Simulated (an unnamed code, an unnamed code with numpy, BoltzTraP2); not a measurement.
# BeSe: deformation potentials from strained cells, part 2 of 2

Aim: how do the band edges of BeSe move and split under small strains? The cell was relaxed beforehand at this level; its volume lies 0.7 % over that of the starting entry.

unnamed code; DFT LDA, scalar-relativistic, plane waves, PAW.

So far. Step 6 (Strained cell: along z, +0.5 %): At this level the gap is 2.39 eV on the k-mesh of the self-consistent run, which can miss the band edges. Step 7 (Strained cell: along z, -0.5 %): The run ends at a pressure of 0.43 GPa.

The database entry behind the starting cell differs from later determinations by our own check (about 1.3 % short), so it need not match the best structure at ambient conditions.

### 8. Strained cell: shear along [111], +0.5 % (continued)

From the run's Fermi level; bands 1 to 9 are filled. Levels at the listed points:

```
 k1   k2   k3  band 7 (eV)  band 8 (eV)  band 9 (eV)  band 10 (eV)  band 11 (eV)  band 12 (eV)
  0  0.5  0.5       -6.473       -4.081       -3.953         1.178          2.93         10.62
0.5    0  0.5       -6.473       -4.081       -3.953         1.178          2.93         10.62
0.5  0.5    0       -6.473       -4.081       -3.953         1.178          2.93         10.62
  0    0    0       -1.305       -1.178       -1.178         3.163         3.664         3.792
```

The relaxation ends 0.2 meV an atom lower, with a largest force component of 2.6e-4 eV/Å.

### 9. Strained cell: shear along [111], -0.5 %

The same strain reversed: the difference of the two runs gives the linear term.

The cell differs from the one that the last finished run ended in (a 3.611 → 3.575 Å, b 3.611 → 3.575 Å, c 3.611 → 3.575 Å, α 59.3 → 60.7°, β 59.3 → 60.7°, γ 59.3 → 60.7°).

Contents of input.yaml:

```yaml
crystal:
  lattice:
    - [-0.025407323, 2.5280286348, 2.5280286348]
    - [2.5280286348, -0.025407323, 2.5280286348]
    - [2.5280286348, 2.5280286348, -0.025407323]
  atoms:
    - { symbol: Be, position: [0.0, 0.0, 0.0] }
    - { symbol: Se, position: [0.75, 0.75, 0.75] }
kpoints:
  mp_grid: { grid: [8, 8, 8] }
hamiltonian:
  xc: lda
scf:
  occupations: { method: gaussian, width: 0.01 }
  n_extra_bands: 8
output:
  forces: true
  stress: true
  eigenvalues: true
  eigenstates:
    kpoints: [[0.0, 0.5, 0.5], [0.5, 0.0, 0.5], [0.5, 0.5, 0.0], [0.0, 0.0, 0.0]]
  write_potential: true
  volumetric_format: npy
relax:
  adjacent_minimum: "off"
  f_tol: 0.002
  max_steps: 30
```

On the command line:

```console
$ dft run input.yaml --threads 2 --pin off --max-ram 5120MiB --backend cpu --events-out ev --progress --plain --runs-dir out
```

Numbers of over 12 decimals in the logs are rounded to 6 here.

What it wrote:

```text
[...]
Crystal: 2 atoms, lattice volume = 32.800 Å³
Basis set: ecut = 420 eV, 633 PW (Γ)
Bands: 17, of which v1, the nominal top of the filled ones, is band 9 counted from 1 (8 counted from 0)
Symmetry: 6 space group operations
[...]
k-points: 65 of 512 (time reversal used)
[...]
k-point 64: bands = [... 5 lower, -5.3825, 1.2791, 6.0030, 6.0030, 11.4866, 13.0611, 13.0611, 17.0123, ... 4 higher]
--- Relaxed structure (3 steps of the walk, 3 accepted, 0 SCFs on fresh bases) ---
  F+E_penalty+E_count = -5473.13388771 eV   max|allowed force component| = 2.812e-4 eV/Å
  atoms:
    - { symbol: Be, position: [0.000624628, 0.000624628, 0.000624628] }
    - { symbol: Se, position: [0.749375, 0.749375, 0.749375] }
[key lines of the parts left out:]
SCF converged after 4 iterations
Free energy (F): -5473.133888 eV
Fermi energy:    8.458488 eV
P = ⅓ Tr σ = 0.0190 GPa (0.190 kbar)
```

Run time: 4.9 s. Hardware: 2 threads of Arm Neoverse V2, shared host; peak memory 0.32 GiB; 9.3 s of CPU time.

From the run's Fermi level; bands 1 to 9 are filled. Levels at the listed points:

| k1 | k2 | k3 | band 7 (eV) | band 8 (eV) | band 9 (eV) | band 10 (eV) | band 11 (eV) | band 12 (eV) |
| --- | --- | --- | --- | --- | --- | --- | --- | --- |
| 0 | 0.5 | 0.5 | -6.492 | -4.102 | -3.97 | 1.158 | 2.91 | 10.59 |
| 0.5 | 0 | 0.5 | -6.492 | -4.102 | -3.97 | 1.158 | 2.91 | 10.59 |
| 0.5 | 0.5 | 0 | -6.492 | -4.102 | -3.97 | 1.158 | 2.91 | 10.59 |
| 0 | 0 | 0 | -1.28 | -1.28 | -1.158 | 3.161 | 3.652 | 3.652 |

The relaxation ends 0.3 meV an atom lower, with a largest force component of 2.8e-4 eV/Å.

### 10. Deformation potentials

Levels of different cells share no zero. Differences between bands need none; single edges are taken against the potential at the nuclei and a deep semicore band.

This step: DFT LDA, scalar-relativistic, plane waves, PAW (unnamed code with numpy post-processing).

Numbers from this step:

```
bulk modulus                            : 84 GPa
conduction volume potential             : 0.509 eV, from the deepest semicore band
valence volume potential                : -1.678 eV, from the deepest semicore band
C11                                     : 138.4 GPa
C12                                     : 56.8 GPa
C44                                     : 70.9 GPa
shear deformation potential b           : -1.868 eV (Bir-Pikus, valence band at Γ)
shear deformation potential d           : -4.808 eV (Bir-Pikus, valence band at Γ)
Ξu of the X valleys                     : 7.206 eV, Herring-Vogt Xi_u of that conduction valley
volume deformation potential of the gap : 2.186 eV, dE_gap/dlnV
pressure coefficient of the gap         : -26 meV/GPa
```

Central differences at +-0.005; hydro per unit volume strain; trig: xy = yz = xz; mean over a degenerate set; potential at the nuclei: smooth potential under a Gaussian of 0.2 Å, mean over atoms; neither reference gives absolute potentials. Deformation, by row:

| strain | band | point | kx (Å⁻¹) | ky (Å⁻¹) | kz (Å⁻¹) | dE/d(strain), from the electrostatic potential at the nuclei (eV) | the same from the deepest semicore band (eV) | lowest branch less the mean (eV) | highest branch less the mean (eV) |
| --- | --- | --- | --- | --- | --- | --- | --- | --- | --- |
| hydro | conduction | X | -1.236 | 0 | 0 | 2.357 | 0.509 | - | - |
| hydro | valence | Γ | 0 | 0 | 0 | 0.17 | -1.678 | 0 | 0 |
| zz | conduction | X | -1.236 | 0 | 0 | -0.045 | -1.894 | - | - |
| zz | conduction | X | 0 | 0 | -1.236 | 7.161 | 5.312 | - | - |
| zz | valence | Γ | 0 | 0 | 0 | 0.171 | -1.678 | -3.736 | 1.868 |
| trig | conduction | X | -1.236 | 0 | 0 | 0.017 | 0.042 | - | - |
| trig | valence | Γ | 0 | 0 | 0 | 0.007 | 0.031 | -16.65 | 8.327 |

One per cent more volume, by uniform scaling, moves the gap of 2.40 eV by +22 meV.

### 11. Summary of results

| Property | Result |
| --- | --- |
| bulk modulus | 84 GPa |
| conduction volume potential | 0.509 eV, from the deepest semicore band |
| valence volume potential | -1.678 eV, from the deepest semicore band |
| C11 | 138.4 GPa |
| C12 | 56.8 GPa |
| C44 | 70.9 GPa |
| shear deformation potential b | -1.868 eV (Bir-Pikus, valence band at Γ) |
| shear deformation potential d | -4.808 eV (Bir-Pikus, valence band at Γ) |
| Ξu of the X valleys | 7.206 eV, Herring-Vogt Xi_u of that conduction valley |
| volume deformation potential of the gap | 2.186 eV, dE_gap/dlnV |
| pressure coefficient of the gap | -26 meV/GPa |

**Reading.** The gap changes by 2.19 eV per unit of uniform volume strain, and by -26 meV per GPa of hydrostatic pressure. Uniform shrinking of the cell narrows the gap. A stretch along a cube axis splits the equivalent conduction valleys, which repopulates them and changes the conductivity mass. Differences between bands need no reference. Shifts of a single edge depend on the reference, and neither one used here is absolute. Spin–orbit coupling is left out, which can shift and split bands of the heavier elements.

[Launcher and loader lines and one remark on files are left out of these logs.]

[Logs are printed without paths, hosts, clocks, repeated set-up lines and the standing remarks that a program may print on its own settings, such as how far it seeks lower states.]

[Hosts, paths, dates, database ids (printed as entryN), source tags and the programs' standing remarks are cut or masked in the printed files.]
